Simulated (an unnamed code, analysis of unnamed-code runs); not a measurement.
# H_i (bond centre, by Cl) (0) in a 56-atom cell of Li2ZnCl4 (Fd-3m), part 2 of 2

Aim: the structure, spin and electronic states of H_i (bond centre, by Cl) in Li2ZnCl4 (Fd-3m) with charge 0. The model is a cell of 56 host atoms with 1 H put in.

unnamed code; plane-wave PAW DFT, PBEsol; relaxation and single points of a defect supercell.

So far: Set-up; Relaxation, PBEsol.

## Step 3: Levels and charges at this geometry

Level of this step: plane-wave PAW DFT, PBEsol; single point of a neutral defect supercell on the structure relaxed with PBEsol; PAW set soft_1 (unnamed code).

This run also reports how far each state near the gap is spread, and the spin density at the nuclei.

q0_M1.point/input.yaml reads:

```yaml
crystal:
  checkpoint: "../q0_M1.relax_smeared.run"
  host: checkpoint
basis:
  ecutwfc: 420
  xc_grid: 2
hamiltonian:
  xc: pbesol
  pseudopotentials: { kind: paw, paw: { folder: soft_1 }, xc_functional: pbe }
kpoints:
  mp_grid: { grid: [1, 1, 1] }
magnetization:
  spin_polarized: true
  initial_magnetization: 1
  spin_locking: { lock_magnetization: hard }
scf:
  occupations: { method: fermi_dirac, width: 0.01 }
  max_iter: 100
output:
  forces: true
  eigenvalues: true
  charged_corrections:
    epsilon: 3.24
    static_epsilon: 8.04
    defect_position: [0.314138, 0.685862, 0.685862]
  eigenstates: { localisation: true }
  populations: true
  efg: {}
  band_densities: [{ bands: [v1, v1] }, { bands: [c1, c1] }]
  write_density: true
  write_potential: true
  volumetric_format: npy
checkpoint:
  read: "../q0_M1.relax_smeared.run"
  write: "../q0_M1.point.run"
  compress: false
  write_wavefunctions: false
  write_every: 100000
```

Launch:

```console
> dft run input.yaml --threads 4 --pin off --max-ram 7536MiB --backend cpu --events-out ev --progress --plain --runs-dir out
```

Numbers of over 12 decimals in the logs are rounded to 6 here.

What it wrote:

```text
[...]
crystal.checkpoint: the structure is that of <dir>, a `relax` run, at its step 7: its result, under pbesol at a charge of 0 e; 57 atoms read, 0 with a starting moment; crystal.structure_sha256 for this input is
[...]
Crystal: 57 atoms, lattice volume = 1071.315 Å³
Basis set: ecut = 420 eV, 20863 PW (Γ), exchange–correlation on 144×144×144 points (8 copies of the dense FFT grid, shifted against one another)
Bands: 242, of which v1, the nominal top of the filled ones, is band 185 counted from 1 (184 counted from 0)
Symmetry: 1 space group operations
[...]
k-points: 1
[...]
Stability of the state it starts from, as read at its close in the collinear treatment: not read negative (Ritz values of 1 − χ₀K, real part plus size of imaginary part, from 1.1 to 1.3, by its mixing steps under no symmetry); [...]
Starting moments: Σ|m| = 1 μB on 57 of 57 sites; this step starts from the density that it was given
[...]
SCF iter   1: F=—  HF=-63539.793249 eV  |F-HF|=—  |Δ(HF+E_count)|=         —  Δρ=5.01e-7 (↑4.59e-7 ↓5.01e-7)  dr2=1.32e-8  dr2_m=1.61e-10  M=1.000 μB ∫|m|=1.061 μB  β_m=0.30  ethr=1.13e-11  ⟨swp⟩=5.0  Hψ=1181  notcnv=0
[...]
SCF iter   2: F=-63539.793249 eV  HF=-63539.793249 eV  |F-HF|=1.03e-9  |Δ(HF+E_count)|=  4.07e-10  Δρ=3.38e-7 (↑3.37e-7 ↓3.38e-7)  dr2=7.85e-9  dr2_m=8.81e-11  M=1.000 μB ∫|m|=1.061 μB  ethr=3.58e-12  ⟨swp⟩=7.0  Hψ=2320  notcnv=0
SCF 1 converged in 2 iterations: F = -63539.793249 eV  dr2 = 7.85e-9
[...]
SCF converged after 2 iterations
[...]
Magnetization: 1.0000 μB (185.0000 up, 184.0000 down)
Absolute magnetization: 1.0709 μB (∫|ρ↑−ρ↓|, with the PAW one-centre terms)
[...]
Per-site moments (μB) at R_I (Å): [(0.00123397, 0.989954), (0.00119585, 1.016859), (0.000152144, 1.036335), [... 54 left out ...]
Free energy (F): -63539.793249 eV
[...]
Internal energy: -63539.793249 eV  (E = F + TS)
E sigma→0 (E₀):  -63539.793249 eV
Fermi energy:    4.761645 (↑ 5.400193, ↓ 3.659218) eV
[...]
--- Forces (eV/Å), atoms counted from 1 ---
  atom   1  Li    -0.00015841    -0.00013941     0.00002223
  atom   2  Li     0.00014180     0.00035320    -0.00070254
  [... 3 atoms left out ...]
  atom   6  Li     0.00013534     0.00012054    -0.00035985
  [... 5 atoms left out ...]
  atom  12  Li     0.00066888     0.00004614     0.00002858
  [... 9 atoms left out ...]
  atom  22  Zn    -0.00061708     0.00015836     0.00001049
  [... 3 atoms left out ...]
  atom  26  Cl     0.00163592    -0.00195085    -0.00195193
  [... 7 atoms left out ...]
  atom  34  Cl     0.00325446     0.00134848     0.00138350
  [... 9 atoms left out ...]
  atom  44  Cl    -0.00015296    -0.00063044    -0.00001704
  [... 5 atoms left out ...]
  atom  50  Cl    -0.00075372     0.00050268    -0.00237844
  [... 3 atoms left out ...]
  atom  54  Cl    -0.00076310    -0.00252804     0.00076189
  [... 2 atoms left out ...]
  atom  57  H     -0.00130700     0.00153549     0.00153229
  max |Σ_I F_I| component: 3.22e-5 eV/Å
--- PAW observables at the nuclei: V_zz in 10²¹ V/m², potentials from the cell's mean, atoms counted from 1 ---
  atom   1  Li V_zz =    +0.048661   η = 0.8397   by run symmetry: allowed
            electrostatic potential = -165.836684 V   contact ρ = 92.884314 e/Å³   contact ρ_s (e/Å³): all electrons +0.002681, valence +0.002675
  [... 8 lines on atoms farther from the defect left out ...]
  atom   6  Li V_zz =    +0.048637   η = 0.8390   by run symmetry: allowed
[...]
atom  12  Li V_zz =    +0.048611   η = 0.8381   by run symmetry: allowed
[...]
atom  22  Zn V_zz =    +2.546305   η = 0.0004   by run symmetry: allowed
[...]
atom  26  Cl V_zz =   +18.113640   η = 0.0002   by run symmetry: allowed
[...]
atom  34  Cl V_zz =   +11.843574   η = 0.0237   by run symmetry: allowed
[...]
atom  44  Cl V_zz =   +12.075449   η = 0.0363   by run symmetry: allowed
[...]
atom  50  Cl V_zz =   +11.840101   η = 0.0237   by run symmetry: allowed
[...]
atom  54  Cl V_zz =   +11.839820   η = 0.0237   by run symmetry: allowed
[...]
atom  57  H  V_zz =    +0.897020   η = 0.0001   by run symmetry: allowed
[...]
--- Band table (eV) ---
[...]
--- Löwdin populations: 57 sites ---
  site symbol       q [e]    m [muB]
     0     Li      2.3502     0.0008
     1     Li      2.3513     0.0008
  [... 3 atoms left out ...]
     5     Li      2.3502     0.0008
  [... 5 atoms left out ...]
    11     Li      2.3502     0.0009
  [... 9 atoms left out ...]
    21     Zn     10.7012     0.1267
  [... 3 atoms left out ...]
    25     Cl      7.3306     0.2568
  [... 7 atoms left out ...]
    33     Cl      7.5860     0.0448
  [... 9 atoms left out ...]
    43     Cl      7.5972     0.0000
  [... 5 atoms left out ...]
    49     Cl      7.5860     0.0449
  [... 3 atoms left out ...]
    53     Cl      7.5860     0.0449
  [... 2 atoms left out ...]
    56      H      1.1123     0.3416
  spilling = 0.006808 (of n_electrons = 369.000000)
--- Band densities, each state counted as filled ---
  window                                       electrons  max residual (eV)  cut levels
  bands: [v1, v1]                    1.000000 + 1.000000             2.3e-5           0
  bands: [c1, c1]                    1.000000 + 1.000000             1.3e-5           0
```

It took 28 s on 4 threads of Arm Neoverse N1, shared host; peak memory 1.6 GiB; 1.7 min of CPU time.

From eigenstates.tsv, first k-point; energies on the run's zero. The participation number counts the atoms that a state is spread over, of 57; bands count from 0.

```csv
spin,band,energy (eV),occupation,participation,largest share on,share
down,178,1.937,1.00,17.9,Cl42,0.12
down,179,1.996,1.00,16.5,Cl51,0.16
down,180,1.996,1.00,16.5,Cl33,0.12
down,181,2.162,1.00,37.0,Cl25,0.05
down,182,2.162,1.00,37.0,Cl27,0.05
down,183,2.179,1.00,35.7,Cl33,0.04
down,184,5.136,0.00,6.2,H57,0.28
down,185,6.417,0.00,19.3,Zn17,0.10
down,186,7.067,0.00,19.7,Zn21,0.10
down,187,7.989,0.00,12.6,Zn22,0.20
down,188,8.125,0.00,8.5,Zn20,0.28
up,179,1.988,1.00,15.6,Cl51,0.15
up,180,1.988,1.00,15.5,Cl33,0.13
up,181,2.156,1.00,36.6,Cl25,0.05
up,182,2.156,1.00,36.6,Cl27,0.05
up,183,2.172,1.00,35.5,Cl33,0.04
up,184,4.387,1.00,5.5,H57,0.29
up,185,6.413,0.00,19.6,Zn17,0.10
up,186,6.957,0.00,19.8,Zn21,0.11
up,187,7.958,0.00,11.5,Zn22,0.23
up,188,8.124,0.00,8.6,Zn20,0.28
up,189,8.125,0.00,8.6,Zn19,0.23
```

Under PBEsol at the zone centre alone, the highest filled state is spin up, spread over 6 of 57 atoms, and the lowest empty one, 0.75 eV above it, is spin down, spread over 6 of 57 atoms.

Valence electrons by atom (Löwdin), nearest atoms first, with the excess over far atoms of the same element, which can also hold differences between inequivalent host sites (the log counts sites from 0):

```csv
atom,distance from the centre (Å),electrons,excess
H57,0.09,1.112,-
Zn22,1.62,10.701,0.089
Cl26,1.68,7.331,-0.266
Cl34,3.02,7.586,-0.011
Cl50,3.02,7.586,-0.011
Cl54,3.02,7.586,-0.011
Li12,3.48,2.350,0.000
Li6,3.48,2.350,0.000
```

The largest moments in the atoms' spheres: H57 0.16, Cl26 0.10, Zn22 0.04, Cl50 0.04, Cl54 0.04, Cl34 0.04 μB.

Contact couplings A = (2/3) μ0 ge μB gN μN ρs / (2S h), for each element's most abundant magnetic isotope:

```csv
atom,isotope,distance from the centre (Å),contact spin density (e/Å³),A (MHz)
Zn22,67Zn,1.62,10.4,431.6
H57,1H,0.09,0.621,411.3
Cl26,35Cl,1.68,2.51,163.0
Cl50,35Cl,3.02,0.611,39.7
Cl54,35Cl,3.02,0.611,39.7
Cl34,35Cl,3.02,0.611,39.7
Zn23,67Zn,6.38,0.855,35.5
Zn24,67Zn,6.38,0.855,35.5
Zn21,67Zn,6.38,0.854,35.5
Cl51,35Cl,4.59,0.256,16.7
```

Spin density in the ac plane at fractional y = 0.686, through the centre, with atoms of H within 0.45 Å of it.

Ten even steps from '0' (0.00 e/Å³) to '9' (0.32 e/Å³), each cell a mean:
```
00000000000000000000000000000
00000000000000000000000000000
00000000000000000000000000000
00000000000000000000000000000
00000001110000000000000000000
00000012321000000000000000000
00000123673000000000000000000
00000013693000000000000000000
00000001220000000000000000000
00000000000000000000000000000
00000000000000000000000000000
00000000000000000000000000000
00000000000000000000000000000
00000000000000000000000000000
00000000000000000000000000000
00000000000000000000000000000
00000000000000000000000000000
00000000000000000000000000000
00000000000000000000000000000
00000000000000000000000000000
00000000000000000000000000000
00000000000000000000000000000
00000000000000000000000000000
00000000000000000000000000000
```
Columns run along a (10.2 Å), rows up along c (10.2 Å). Atoms in or near the plane, at fractional coordinates: H at (0.32, 0.68).

Electrostatic potential energy in the ac plane at fractional y = 0.686, through the centre, with atoms of H within 0.45 Å of it. With pseudopotentials it is smooth inside the atoms' cores, unlike the true potential.

Values in eV, 13 rows by 16 columns, each cell a mean:
```
  6  -3  -1   7   9   9   9   9   8   3   2   7   7   5   4   7
  4 -17 -15   3   7   8   9   9   6 -15 -22   1   5  -2  -3   5
  8   4   2  -3   2   7   9   9   8   0  -4   5   7   5   5   7
  9   8   6   2  -1  -5   7   9   9   7   6   7   7   4   3   8
  9   9   8   8   1  -7   3   6   7   3  -1   4   5 -15 -21   2
  9   9   9   9   8   6   2   5   7   5   2   5   7  -2  -6   6
  9   8   7   9   9   8   7   8   9   7   7   8   9   9   8   9
  7  -7 -15   2   7   4   3   6   7  -3  -9   5   8   9   9   9
  7  -8 -16   1   6   2  -1   5   7  -5 -12   0   2   6   8   9
  8   7   5   7   7   6   6   8   9   7   4 -13 -20   0   7   9
  7   2   1   6   6  -5  -6   6   9   9   6  -1  -6  -3  -4   6
  6   0  -2   5   5 -16 -19   3   9   9   8   8   6 -10 -17   3
  8   6   6   8   8   5   5   8   9   9   9   9   8   6   5   8
```
Columns run along a (10.2 Å; values clipped at the 3rd and 97th percentile), rows up along c (10.2 Å). Atoms in or near the plane, at fractional coordinates: H at (0.32, 0.68).

Valence density in the ac plane at fractional y = 0.686, through the centre, with atoms of H within 0.45 Å of it. It is the smooth field of the valence electrons, not physical close to the nuclei.

Ten even steps from '_' (0.0 e/Å³) to '@' (1.6 e/Å³), each cell a mean:
```
__..::--::..______________________......__________________
..--**##**--..__________________::==++==::________________
..==##@@##==..________________..==%%@@%%==..______..______
..::++****--::..______________..==%%@@##--..______________
__..::::::::::....______________::==++--..________________
________....::::....______________......__________________
____________..::----::__________________________..::::..__
______________..--##==....____________________::++##**--..
________________..----::::..________________..--##@@@@++..
__________________..::----::..______________..--**%%##==..
____________________..::::..__________________..::----..__
______________________....________________________________
____....::..______________________......__________________
__..--****==..__________________::==++==::________________
__::**@@@@**--________________..--**%%**--..______________
__::++%%%%++::________________..--**##**--::..____________
__..::====::..__________________..--==------::..__________
______....__________________________....--****--..________
__________________..::::..______________::==++--::::..____
________________..--****==..______________..::--==++==::..
______....______::**@@@@**::________________..--**%%##==..
________________::++%%%%++::________________..::++####==..
________________..::====::..__________________..::----::__
____________________....__________________________....____
```
Columns run along a (10.2 Å), rows up along c (10.2 Å). Atoms in or near the plane, at fractional coordinates: H at (0.32, 0.68).

From the caveats of place-levels on the PBEsol run of this state at the zone centre alone, each cut to its opening words:

- charge 0 (1 μB): its only k-point is the zone centre, where a defect's energies can be off by tenths of an eV or more
- charge 0 (1 μB): its displacements don't fall off away from the defect: farther atoms stand 0.019 Å off the host's places

## Step 4: What came out

```yaml
charge: 0
total_moment: 1.00 μB, locked in the input
energy_gained_in_the_first_finished_relaxation_of_this_state_as_set_up: 6.25 eV, from the start as set up
largest_displacement_from_the_places_given_at_the_start: 0.54 Å
neighbours_of_h57: Cl 1.58, Zn 1.71, Cl 3.09, Cl 3.09, Cl 3.09, Li 3.40, Li 3.40, Li 3.40 Å
highest_filled_state_at_the_first_k_point: spin up, spread over 6 of 57 atoms
lowest_empty_state_at_the_first_k_point: 0.75 eV above it, spin down, spread over 6 of 57 atoms
largest_contact_hyperfine_coupling: 432 MHz (67Zn, Zn22)
```

**Reading.** At charge 0 the cell relaxes by 6.25 eV from its start (a figure that depends in part on that start) in its first finished relaxation; after the last one (PBEsol) atoms stand up to 0.54 Å from the places given at the start; at the first k-point the highest filled state is spread over 6 of 57 atoms and the lowest empty one lies 0.75 eV above it. place-levels (PBEsol) holds charge 0 at 1 μB, and puts (+1/0) at 3.19 eV above the valence top, with a gap of 4.19 eV. The energy fell by 6.248 eV from the randomly displaced start; against the sites as typed, Cl26 ends farthest off, by 0.54 Å. Limits: sampling at the zone centre alone can move energies of charged and open-shell states by tenths of an eV or more in cells of this size; PBEsol makes the gap too small and tends to spread out bound carriers.

[Logs are printed without paths, hosts, clocks, repeated set-up lines and the standing remarks that a program may print on its own settings, such as how far it seeks lower states.]

[Hosts, paths, dates, database ids (printed as entryN), source tags and the programs' standing remarks are cut or masked in the printed files.]

[A defect's name tells the site on which it was built; relaxed atoms can leave that site.]

[For some hosts the program warned that the k-mesh of the response run may be too coarse for force constants and the static dielectric constant; such warnings are not shown here.]
